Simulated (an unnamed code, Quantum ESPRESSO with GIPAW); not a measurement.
**Ca3SiO5: NMR parameters from first principles**

Wanted: NMR shieldings and quadrupolar couplings for each site of Ca3SiO5.

Program: Quantum ESPRESSO with GIPAW 8.0dev (patched build). Level of theory: DFT, PBEsol, plane-wave PAW (pslibrary 1.0.0 recipes), scalar-relativistic, GIPAW; a patched development version of the program. Results are calculated unless marked as measured.

Report form: the programs' logs are mostly left out.

## 1. Starting point

Symmetry: P6_3mc, No. 186, hexagonal system. Conventional cell: a = 7.251 Å, b = 7.251 Å, c = 5.558 Å, α = 90.00°, β = 90.00°, γ = 120.00°. Ca has 6 O at 2.32 to 2.53 Å nearest. Nearest to Si lie 4 O at 1.66 to 1.67 Å. Nearest to O lie 1 Si at 1.66 Å and 3 Ca at 2.37 to 2.53 Å. Nearest to O lie 1 Si at 1.67 Å and 3 Ca at 2.48 Å. O has 6 Ca at 2.32 to 2.37 Å nearest. Farther neighbours and most contacts between anions are not listed.

The cell is a computed entry of the Materials Project; it need not be the form that is stable at ambient conditions.

This structure had its atoms relaxed beforehand (DFT, PBEsol, plane-wave PAW (pslibrary 1.0.0 recipes), Quantum ESPRESSO with GIPAW), starting from the database entry, since shieldings follow bond lengths closely.

## 2. Self-consistent run

First the ground state. The response equations take the occupied wavefunctions as exact, so conv_thr is set much tighter than for an energy. No empty states are asked for: the response is solved without them. The mesh has a spacing of 0.29 Å⁻¹ at most. The PAW files were made with ld1.x from the pslibrary 1.0.0 recipes, with GIPAW reconstruction switched on.

scf.in

```
&control
  calculation = 'scf'
  prefix = 'x'
  outdir = './tmp/'
  pseudo_dir = './'
/
&system
  ibrav = 0
  nat = 18
  ntyp = 3
  ecutwfc = 55
  ecutrho = 330
  nbnd = 64
/
&electrons
  conv_thr = 1.0d-10
  mixing_beta = 0.7
  electron_maxstep = 100
/
ATOMIC_SPECIES
  Ca 40.078 Ca.pbesol-spn-kjpaw_psl.1.0.0-gipaw.UPF
  Si 28.085 Si.pbesol-n-kjpaw_psl.1.0.0-gipaw.UPF
  O 15.999 O.pbesol-n-kjpaw_psl.1.0.0-gipaw.UPF
CELL_PARAMETERS angstrom
  7.25092383 0.00000000 0.00000000
  -3.62546192 6.27948424 0.00000000
  0.00000000 0.00000000 5.55778500
ATOMIC_POSITIONS crystal
  Ca 0.15016317 0.30032636 0.76828955
  Ca 0.69967364 0.84983682 0.76828955
  Ca 0.84983682 0.15016317 0.26828955
  Ca 0.15016317 0.84983682 0.76828955
  Ca 0.30032636 0.15016317 0.26828955
  Ca 0.84983682 0.69967364 0.26828955
  Si 0.33333333 0.66666667 0.23425540
  Si 0.66666667 0.33333333 0.73425540
  O 0.20903145 0.41806291 0.33317367
  O 0.58193709 0.79096854 0.33317367
  O 0.33333333 0.66666667 0.93382432
  O 0.20903145 0.79096854 0.33317367
  O 0.79096854 0.20903145 0.83317367
  O 0.66666667 0.33333333 0.43382432
  O 0.41806291 0.20903145 0.83317367
  O -0.00000000 -0.00000000 0.52618963
  O 0.00000000 0.00000000 0.02618963
  O 0.79096854 0.58193709 0.83317367
K_POINTS automatic
  4 4 4 0 0 0
```

Run with:

```sh
$ mpirun -np 4 pw.x -nk 4 -in scf.in > scf.out
```

It converged in 48 cycles to an estimated accuracy of 4e-11 Ry, on 12 irreducible k-points.

## 3. Shieldings

A uniform field breaks periodicity, so gipaw.x applies it as a wave of small q and takes the limit. It solves for the first-order states, builds the induced current and gets the field at each nucleus by Biot–Savart; the PAW spheres add what the smooth waves miss near the nuclei. pawproj makes the reconstruction use the PAW data sets' own projectors.

nmr.in

```
&inputgipaw
  job = 'nmr'
  prefix = 'x'
  tmp_dir = './tmp/'
  restart_mode = 'from_scratch'
  verbosity = 'low'
  q_gipaw = 0.01
  spline_ps = .true.
  conv_threshold = 1.0d-11
  use_nmr_macroscopic_shape = .false.
  pawproj(1) = .true.
  pawproj(2) = .true.
  pawproj(3) = .true.
/
```

Run with:

```sh
$ mpirun -np 4 gipaw.x -in nmr.in > nmr.out
```

The f-sum rule is met to 0.0035 of 129.4 (0.003 %). Converged shieldings require that this miss be small, but a small miss does not prove them. gipaw.x warns that with these symmetry operations the susceptibility and the shape term are unreliable; the other terms are not touched.

From the symmetric part of each tensor, with principal values σ11 ≤ σ22 ≤ σ33: σ_iso is their mean, the span is σ33 − σ11 and the skew 3(σ_iso − σ22)/span. (gipaw.x prints an anisotropy in another convention.)

| site | atom no. | atoms in cell | σ_iso (ppm) | span (ppm) | skew |
| --- | --- | --- | --- | --- | --- |
| Ca | 1 | 6 | 1010 | 51 | 0.00 |
| Si | 7 | 2 | 386.5 | 2.0 | 1.00 |
| O(1) | 9 | 6 | 87.6 | 25.6 | -0.45 |
| O(2) | 11 | 2 | 96.9 | 61.7 | -1.00 |
| O(3) | 16 | 2 | -158.5 | 10.5 | 1.00 |

The macroscopic shape term is switched off. For a spherical sample the valence susceptibility of this run would add about 7 ppm to every site, a rough estimate, since the susceptibility converges slowly and lacks part of the PAW terms, above all in hexagonal and trigonal cells. Differences within the crystal don't depend on it, but shieldings of different compounds can't be compared to better than a few ppm without it.

An axis of order three or more runs through Si, O(2) and O(3), so two principal values coincide and the skew is ±1. In this run the largest span is that of O(2) (site symmetry 3m), with principal values 55.8, 117.5 and 117.5 ppm. On O(1) the most shielded direction lies 7° off its short bond to Si. On O(2) the least shielded direction lies along its short bond to Si.

How the isotropic values are made up (ppm). The core part is that of the free atom's core; bare is the current of the smooth valence states; the last two are what the PAW spheres add to the diamagnetic and the paramagnetic current:

| site | core | bare | reconstruction, dia | reconstruction, para |
| --- | --- | --- | --- | --- |
| Ca | 1264.0 | 83.4 | -3.4 | -334.3 |
| Si | 836.9 | -28.3 | 1.8 | -423.9 |
| O(1) | 270.5 | 22.7 | 17.7 | -223.3 |
| O(2) | 270.5 | 25.9 | 17.6 | -217.1 |
| O(3) | 270.5 | -53.0 | 17.5 | -393.5 |

## 4. Quadrupolar couplings

43Ca and 17O have a quadrupole moment, which couples to the field gradient and broadens the lines. The gradient is a property of the ground-state density and needs no response; it is taken from a second code that counts the whole PAW charge. C_Q = eQV_zz/h, with Q = -0.0408 barn for 43Ca, -0.02558 barn for 17O.

This step: DFT, PBEsol, plane-wave PAW, default files (PAW set soft_2), scalar-relativistic, field gradients (unnamed code), on the same atoms.

input.yaml

```yaml
crystal:
  lattice:
    - [7.2509238333, 0.0, 0.0]
    - [-3.6254619167, 6.2794842406, 0.0]
    - [0.0, 0.0, 5.557785]
  atoms:
    - { symbol: Ca, position: [0.1501631731, 0.3003263561, 0.7682895466] }
    - { symbol: Ca, position: [0.6996736439, 0.8498368169, 0.7682895466] }
    - { symbol: Ca, position: [0.8498368169, 0.1501631731, 0.2682895466] }
    - { symbol: Ca, position: [0.1501631731, 0.8498368169, 0.7682895466] }
    - { symbol: Ca, position: [0.3003263561, 0.1501631731, 0.2682895466] }
    - { symbol: Ca, position: [0.8498368169, 0.6996736439, 0.2682895466] }
    - { symbol: Si, position: [0.33333333, 0.66666667, 0.2342554002] }
    - { symbol: Si, position: [0.66666667, 0.33333333, 0.7342554002] }
    - { symbol: O, position: [0.2090314492, 0.4180629083, 0.3331736694] }
    - { symbol: O, position: [0.5819370917, 0.7909685408, 0.3331736694] }
    - { symbol: O, position: [0.33333333, 0.66666667, 0.9338243179] }
    - { symbol: O, position: [0.2090314492, 0.7909685408, 0.3331736694] }
    - { symbol: O, position: [0.7909685408, 0.2090314492, 0.8331736694] }
    - { symbol: O, position: [0.66666667, 0.33333333, 0.4338243179] }
    - { symbol: O, position: [0.4180629083, 0.2090314492, 0.8331736694] }
    - { symbol: O, position: [0.0, 0.0, 0.5261896339] }
    - { symbol: O, position: [0.0, 0.0, 0.0261896339] }
    - { symbol: O, position: [0.7909685408, 0.5819370917, 0.8331736694] }
kpoints:
  mp_grid: { grid: [4, 4, 4] }
scf:
  occupations: { method: fixed }
hamiltonian:
  xc: pbesol
  pseudopotentials: { kind: paw, frozen_core: stored }
output:
  forces: false
  stress: false
  efg: { quadrupole_moments_barn: { Ca: -0.0408, O: -0.02558 } }
```

Run with:

```sh
$ dft run input.yaml --threads 4 --pin off --max-ram 16384MiB --backend cpu --events-out ev --progress --plain --runs-dir out
```

The job ended after 4.8 s (4 threads; peak memory 0.69 GiB).

Among nuclei of half-integer spin the second-order effect is largest for 43Ca on Ca (spin 7/2, C_Q 2.45 MHz): at 9.4 T it moves the centre of gravity of the MAS line by -25 ppm from δ_iso, and by a quarter of that at twice the field, by δ_Q = −(3/40)(C_Q/ν0)²(1 + η²/3)[I(I+1) − 3/4]/[I²(2I−1)²] × 10⁶ ppm with ν0 = 27.0 MHz.

## 5. NMR parameters by site

A shielding is counted from the bare nucleus and a shift from a reference compound, with the opposite sign. A fitted line does better than one reference, as its slope takes up part of the functional's error.

Shifts follow from reference lines fitted to measured solids with this functional and these files. 29Si: δ = (325.3 − σ), zero at TMS, fitted to 10 measured values, from Al2Si2O5(OH)4, BaSiO3, CaAl2Si2H4O10, Li2Si2O5, LiAlSi2O6, Na2Si2O5, SiO2 and SrLi2SiO4, with a scatter of 1.6 ppm r.m.s., with σ taken with the shape term of a sphere (6.6 ppm here); 43Ca: δ = (1116 − σ) / 1.218, zero at aqueous Ca2+, fitted to 5 measured values, from CaCl2, CaCrO4, Ca(OH)2, CaSO4·2H2O and CaO, with a scatter of 6.0 ppm r.m.s., with σ taken with the shape term of a sphere (6.6 ppm here). Kinds of site that fitted badly were split off after the misses were seen, so the scatter is that of the points kept.

Covalently bonded atoms count as neighbours within 1.18 times the sum of their radii. Otherwise a cation's neighbours lie within 1.2 times its shortest bond (1.3 for large cations, each anion's radius taken off where they differ), and an anion's are the cations that count it.

| site | atom no. | atoms in cell | surroundings | bonds (Å) | δ_iso (ppm) | C_Q (MHz) | η_Q |
| --- | --- | --- | --- | --- | --- | --- | --- |
| Ca | 1 | 6 | CaO6 | 2.32 to 2.53 | 82 | 2.45 | 0.73 |
| Si | 7 | 2 | SiO4, Q0 | 1.66 to 1.67 | -67.8 | - | - |
| O(1) | 9 | 6 | non-bridging on Si; 4 neighbours | 1.66 to 2.53 | - | -2.47 | 0.21 |
| O(2) | 11 | 2 | non-bridging on Si; 4 neighbours | 1.67 to 2.48 | - | -2.77 | 0.00 |
| O(3) | 16 | 2 | bound to Ca6 | 2.32 to 2.37 | - | 1.36 | 0.00 |

By surroundings the O shieldings are 6-coordinate: -158.5; non-bridging on Si: 87.6 to 96.9 ppm.

Simulated spectrum, 29Si MAS at 15 kHz, 18.8 T (159.2 MHz), lines broadened by 0.8 ppm; rigid lattice, with dipolar and J couplings left out: a single narrow line at -67.8 ppm.

Simulated spectrum: 43Ca static powder, 18.8 T (53.9 MHz), central transition to second order, lines broadened by 3 ppm; rigid lattice, with dipolar and J couplings and satellite transitions left out.

```tsv
δ (ppm)	intensity
119.5	0.00
116.5	0.00
113.4	0.00
110.4	0.01
107.6	0.01
104.6	0.13
101.6	0.25
98.8	0.37
95.7	0.89
95.0	0.93
92.7	0.71
89.9	0.55
86.9	0.48
83.8	0.45
80.8	0.43
78.0	0.42
75.0	0.44
72.0	0.49
69.2	0.83
67.5	1.00
66.1	0.89
63.1	0.60
60.3	0.33
57.3	0.26
54.3	0.23
51.2	0.21
48.4	0.20
45.4	0.18
42.4	0.17
39.6	0.16
36.6	0.08
33.5	0.01
30.7	0.00
27.7	0.00
24.7	0.00
21.9	0.00
```

Most prominent maxima (ppm: height): 95.0: 0.93, 67.5: 1.00.

## 6. Summary of results

```yaml
29si_shift: -67.8 ppm
43ca_shift: 82 ppm
43ca_size_of_c_q: 2.45 MHz
17o_shielding_without_shape_term: -158.5, 87.6, 96.9 ppm
17o_size_of_c_q: 1.36, 2.47, 2.77 MHz
```

What this shows: 29Si has one site (SiO4, Q0), with isotropic shift -67.8 ppm. 43Ca has one site (CaO6), with isotropic shift 82 ppm and C_Q 2.45 MHz. No sound run at another cutoff or mesh is at hand, so convergence rests on the f-sum rule and on experience with these files. Semilocal functionals place the empty 3d states of Ca too low, which is known to deshield neighbouring O too much. In PBE checks against another PAW code, field gradients made this way came out (cores as stored) 4 to 9 % larger on O (three silicas and corundum) and 6 % smaller on Al (corundum alone). This build of gipaw.x prints that it is not audited and that its numbers are no references by themselves. It also reports spline_ps as false although the input sets it; why was not traced. The field gradients use PAW files made for PBE. The sphere term behind these shifts is unreliable in hexagonal and trigonal cells, by up to a few ppm.

[Logs are printed without paths, hosts, clocks, repeated set-up lines and the standing remarks that a program may print on its own settings, such as how far it seeks lower states.]

[Hosts, paths, dates, database ids (printed as entryN), source tags and the programs' standing remarks are cut or masked in the printed files.]

[Where no reference line passes its bar on scatter, no shift is given, so a measured shift of this compound may stand uncompared.]
